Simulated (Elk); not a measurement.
## Which kernel shows the exciton? All-electron spectra of BeS (F-43m)

Can a cheap TDDFT kernel stand in for the Bethe-Salpeter equation in BeS (F-43m)?

Program: Elk 11.2.3 (patched build). Level of theory: PBE with a scissors shift, linear response and BSE, all-electron APW+lo. Results are calculated unless marked as measured.

Report form: the programs' logs are mostly left out.

The database entry behind the starting cell differs from later determinations by our own check (0.1 to 0.3 % short, probably kX units), so it need not match the best structure at ambient conditions.

### Step 1. The structure

Symmetry: F-43m, No. 216, cubic system. Conventional cell: a = 4.850 Å, b = 4.850 Å, c = 4.850 Å, α = 90.00°, β = 90.00°, γ = 90.00°. Nearest to Be lie 4 S at 2.10 Å. Nearest to S lie 4 Be at 2.10 Å. Farther neighbours and most contacts between anions are not listed.

As a file:

```cif
data_structure
_symmetry_space_group_name_H-M 'F-43m'
_symmetry_Int_Tables_number 216
_cell_length_a 4.8500
_cell_length_b 4.8500
_cell_length_c 4.8500
_cell_angle_alpha 90.000
_cell_angle_beta 90.000
_cell_angle_gamma 90.000
_cell_volume 114.08
loop_
_atom_site_label
_atom_site_type_symbol
_atom_site_symmetry_multiplicity
_atom_site_Wyckoff_symbol
_atom_site_fract_x
_atom_site_fract_y
_atom_site_fract_z
_atom_site_occupancy
Be1 Be 4 a 0.00000 0.00000 0.00000 1
S1 S 4 d 0.25000 0.25000 0.75000 1
```

The cell and positions come from the Crystallography Open Database and are kept as given unless a step says otherwise.

### Step 2. Ground state

Contents of elk.in:

```
tasks
  0

xctype
  20

rgkmax
  8.5

gmaxvr
  18.0

lmaxapw
  10

lmaxo
  8

nxlo
  2

lorbcnd
  .true.

autolinengy
  .true.

tshift
  .false.

ngridk
  8 8 8

swidth
  0.0005

maxscl
  80

sppath
  './'

avec
  0.0000000000 4.5825858522 4.5825858522
  4.5825858522 -0.0000000000 4.5825858522
  4.5825858522 4.5825858522 -0.0000000000

atoms
  2
  'Be.in'
  1
  0.0000000000 0.0000000000 0.0000000000
  'S.in'
  1
  0.2500000000 0.2500000000 0.2500000000
```

The run is started by

```sh
$ OMP_NUM_THREADS=4 elk > log
```

Run time: 24 s. Hardware: 4 threads of Arm Neoverse V1, shared host; peak memory 0.13 GiB; 84 s of CPU time.

Gap 3.11 eV, least direct gap 5.65 eV on this mesh.

### Step 3. TB09 potential

The TB09 potential is fitted to give wider gaps than a GGA at the cost of a density functional; the difference of the two least direct gaps sets the scissors shift.

Edit elk.in of step 2 so:

```diff
@@ -4,3 +4,3 @@
 xctype
-  20
+  100 208 12
 
@@ -18,9 +18,3 @@
 
-nxlo
-  2
-
 lorbcnd
-  .true.
-
-autolinengy
   .true.
@@ -37,3 +31,12 @@
 maxscl
-  80
+  35
+
+mixtype
+  3
+
+epspot
+  1.e-5
+
+epsengy
+  1.0
```

The run is started by

```sh
$ OMP_NUM_THREADS=4 elk > log
```

The job ended after 63 s (4 threads; peak memory 0.13 GiB).

Gap 4.19 eV, least direct gap 6.61 eV on this mesh. The potential's own target was not met, but the gap had settled. The shift taken is 0.955 eV.

### Step 4. Shifted mesh for spectra

Spectra converge faster on a mesh shifted off the symmetry points, so the states are solved again there.

Edit elk.in of step 3 so:

```diff
@@ -4,3 +4,3 @@
 xctype
-  100 208 12
+  20
 
@@ -18,3 +18,9 @@
 
+nxlo
+  2
+
 lorbcnd
+  .true.
+
+autolinengy
   .true.
@@ -25,3 +31,3 @@
 ngridk
-  8 8 8
+  4 4 4
 
@@ -31,12 +37,9 @@
 maxscl
-  35
+  80
 
-mixtype
-  3
+vkloff
+  0.05 0.15 0.25
 
-epspot
-  1.e-5
-
-epsengy
-  1.0
+nempty
+  10
```

The run is started by

```sh
$ OMP_NUM_THREADS=4 elk > log
```

Elapsed: 36 s, on 4 threads; peak memory 0.14 GiB; 2.2 min of CPU time.

Gap 3.24 eV, least direct gap 5.60 eV on this mesh.

### Step 5. Independent particles

The simplest spectrum: a sum over transitions, no local fields.

Edit elk.in of step 4 so:

```diff
@@ -1,3 +1,4 @@
 tasks
-  0
+  120
+  121
 
@@ -33,8 +34,2 @@
 
-swidth
-  0.0005
-
-maxscl
-  80
-
 vkloff
@@ -44,2 +39,20 @@
   10
+
+swidth
+  0.00551
+
+scissor
+  0.03511
+
+gmaxrf
+  2.5
+
+wplot
+  312 100 0
+  0.0 0.5736
+
+optcomp
+  1 1
+  2 2
+  3 3
```

The run is started by

```sh
$ OMP_NUM_THREADS=4 elk > log
```

It took 1.2 s on 4 threads; peak memory 0.09 GiB.

ε(0) = 5.62, tallest peak 26.9 at 7.85 eV.

### Step 6. RPA with local fields

Local fields come in through the Hartree kernel.

Edit elk.in of step 5 so:

```diff
@@ -1,4 +1,3 @@
 tasks
-  120
-  121
+  320
 
@@ -47,3 +46,3 @@
 gmaxrf
-  2.5
+  1.5
 
@@ -57,2 +56,5 @@
   3 3
+
+fxctype
+  1
```

The run is started by

```sh
$ OMP_NUM_THREADS=4 elk > log
```

The job ended after 1.8 s (4 threads; peak memory 0.1 GiB; 6.4 s of CPU time).

ε(0) = 5.00, tallest peak 19.8 at 7.95 eV.

### Step 7. Bootstrap kernel

The bootstrap kernel is long-ranged and tied to the screening, and can bind an exciton.

Edit elk.in of step 6 so:

```diff
@@ -58,3 +58,3 @@
 fxctype
-  1
+  210
```

The run is started by

```sh
$ OMP_NUM_THREADS=4 elk > log
```

It took 1.9 s on 4 threads; peak memory 0.1 GiB.

ε(0) = 5.62, tallest peak 27.9 at 6.90 eV.

### Step 8. Adiabatic LDA kernel

A local kernel lacks the 1/q² term that binds excitons in a solid.

Edit elk.in of step 7 so:

```diff
@@ -58,3 +58,3 @@
 fxctype
-  210
+  3
```

The run is started by

```sh
$ OMP_NUM_THREADS=4 elk > log
```

The job ended after 2.7 s (4 threads; peak memory 0.1 GiB).

ε(0) = 5.14, tallest peak 21.1 at 7.95 eV.

### Step 9. Inverse dielectric matrix

The static inverse dielectric matrix screens the electron-hole attraction in the next steps.

Edit elk.in of step 8 so:

```diff
@@ -1,3 +1,3 @@
 tasks
-  320
+  180
 
@@ -46,3 +46,3 @@
 gmaxrf
-  1.5
+  2.5
 
@@ -56,5 +56,2 @@
   3 3
-
-fxctype
-  3
```

The run is started by

```sh
$ OMP_NUM_THREADS=4 elk > log
```

Run time: 19 s. Hardware: 4 threads; peak memory 0.1 GiB; 72 s of CPU time.

### Step 10. BSE

Light makes an electron and a hole together. The Bethe-Salpeter equation adds their screened attraction and their exchange, in a window of bands around the gap.

Edit elk.in of step 9 so:

```diff
@@ -1,3 +1,5 @@
 tasks
-  180
+  185
+  186
+  187
 
@@ -57,2 +59,8 @@
 
+nvbse
+  3
+
+ncbse
+  3
+
 sppath
```

The run is started by

```sh
$ OMP_NUM_THREADS=4 elk > log
```

It took 28 s on 4 threads; peak memory 0.11 GiB; 2 min of CPU time.

ε(0) = 5.92, tallest peak 35.6 at 6.10 eV; lowest state 5.905 eV.

Broadening 0.15 eV; scissors 0.96 eV from TB09; shifted mesh; transition window only; mean of xx, yy and zz. Limits: finite bands, cutoff and mesh; coarse k mesh; exciton not shown settled in the k mesh. The ε₂, BSE by photon energy; read off at these points:

```
photon energy (eV)  ε₂, BSE
              0.00        0
              0.50   0.0165
              1.00   0.0342
              1.50   0.0546
              2.00   0.0796
              2.50    0.113
              3.00    0.159
              3.50    0.230
              4.00    0.350
              4.50    0.585
              5.00     1.17
              5.50     3.63
              6.00     30.1
              6.10     35.5
              6.50     18.6
              7.00     13.5
              7.50     8.40
              8.00     6.94
              8.50     4.01
              9.00     1.85
              9.50     2.13
             10.00     2.89
             10.50     2.66
             11.00     2.67
             11.50     1.60
             12.00     1.47
             12.50     1.08
             13.00    0.761
             13.50    0.479
             14.00    0.254
             14.50    0.137
             15.00   0.0819
             15.50    0.116
```

### Step 11. BSE, triplet (no exchange term)

Edit elk.in of step 10 so:

```diff
@@ -65,2 +65,5 @@
 
+hxbse
+  .false.
+
 sppath
```

The run is started by

```sh
$ OMP_NUM_THREADS=4 elk > log
```

Elapsed: 20 s, on 4 threads; peak memory 0.11 GiB.

The lowest triplet lies at 5.773 eV; without spin-orbit coupling triplets are dark, so no spectrum is read.

### Step 12. BSE, no direct term

Edit elk.in of step 11 so:

```diff
@@ -65,3 +65,3 @@
 
-hxbse
+hdbse
   .false.
```

The run is started by

```sh
$ OMP_NUM_THREADS=4 elk > log
```

Wall time 8.8 s (4 threads); peak memory 0.11 GiB.

ε(0) = 4.87, tallest peak 20.1 at 8.00 eV; lowest state 6.573 eV.

### Step 13. BSE, fewer transitions

Edit elk.in of step 12 so:

```diff
@@ -60,9 +60,6 @@
 nvbse
-  3
+  2
 
 ncbse
-  3
-
-hdbse
-  .false.
+  2
```

The run is started by

```sh
$ OMP_NUM_THREADS=4 elk > log
```

Wall time 21 s (4 threads); peak memory 0.1 GiB; 88 s of CPU time.

ε(0) = 5.12, tallest peak 31.2 at 6.20 eV; lowest state 5.924 eV.

### Step 14. BSE, beyond Tamm-Dancoff

Edit elk.in of step 13 so:

```diff
@@ -60,6 +60,9 @@
 nvbse
-  2
+  3
 
 ncbse
-  2
+  3
+
+bsefull
+  .true.
```

The run is started by

```sh
$ OMP_NUM_THREADS=4 elk > log
```

Elapsed: 48 s, on 4 threads; peak memory 0.14 GiB; 2.9 min of CPU time.

ε(0) = 5.94, tallest peak 36.3 at 6.10 eV; lowest state 5.904 eV.

### Step 15. BSE, no conduction bands

Edit elk.in of step 14 so:

```diff
@@ -63,6 +63,3 @@
 ncbse
-  3
-
-bsefull
-  .true.
+  0
```

The run is started by

```sh
$ OMP_NUM_THREADS=4 elk > log
```

The job ended after 0.34 s (4 threads; peak memory 0.08 GiB).

The run stopped with an error after 0.34 s.

The program's words: Error(genidxbse): invalid number of valence or conduction transition states : 3 0

The fault put into this input: no conduction bands.

### Step 16. The spectra together

All on the shifted 4×4×4 mesh, broadened by 0.15 eV. Times are wall times on 4 threads of Arm Neoverse V1, shared host, good to a factor of about two. BSE times leave out the screening step.

```
                          level  ε(0)  tallest peak (eV)  height  lowest state (eV)  binding (eV)   time
          independent particles  5.62               7.85    26.9                  -             -  1.2 s
          RPA with local fields  5.00               7.95    19.8                  -             -  1.8 s
               bootstrap kernel  5.62               6.90    27.9                  -             -  1.9 s
           adiabatic LDA kernel  5.14               7.95    21.1                  -             -  2.7 s
                            BSE  5.92               6.10    35.6              5.905         0.654   28 s
BSE, triplet (no exchange term)     -                  -       -              5.773         0.786   20 s
            BSE, no direct term  4.87               8.00    20.1              6.573        -0.013  8.8 s
         BSE, fewer transitions  5.12               6.20    31.2              5.924         0.635   21 s
       BSE, beyond Tamm-Dancoff  5.94               6.10    36.3              5.904         0.656   48 s
```

### Step 17. Summary of results

| Quantity | Value |
| --- | --- |
| PBE gap | 3.11 eV |
| TB09 gap | 4.19 eV (loop not fully converged; the shift rests on it) |
| lowest exciton, BSE | 5.91 eV (not settled in the k mesh) |
| kernel nearest to BSE | bootstrap kernel |

What this shows: Judged by the weight under ε₂ up to 1 eV above the direct gap, bootstrap kernel comes nearest to BSE (71 % of it); the others hold 45 % (independent particles), 37 % (adiabatic LDA kernel) and 35 % (RPA with local fields). BSE puts the lowest exciton at 5.91 eV, 0.65 eV under the least direct gap on this mesh; one mesh cell's Coulomb term is 0.67 eV, so the binding is not shown settled. Local fields lower ε(0) from 5.62 to 5.00. BSE gives 5.92 from its narrow window of bands, against 4.87 without the direct term. No kernel puts its tallest peak under the direct gap; smaller peaks under it are not judged by this test. The variant «triplet (no exchange term)» moves the lowest state by −0.132 eV. The variant «no direct term» moves the lowest state by +0.668 eV. The variant «fewer transitions» moves the lowest state by +0.019 eV. The variant «beyond Tamm-Dancoff» moves the lowest state by −0.001 eV. The mesh is coarse, so peak shapes are jagged and only trends between levels carry over. The shifted mesh breaks the symmetry, so axes that should agree can differ.

[Paths, hosts, dates, memory and timing lines, banners, echoed tables and standing remarks are left out of the program output.]

[Logs are printed without paths, hosts, clocks, repeated set-up lines and the standing remarks that a program may print on its own settings, such as how far it seeks lower states.]

[Runs of the session that timed out or met a known fault of the program may be left out.]

[Hosts, paths, dates, database ids (printed as entryN), source tags and the programs' standing remarks are cut or masked in the printed files.]
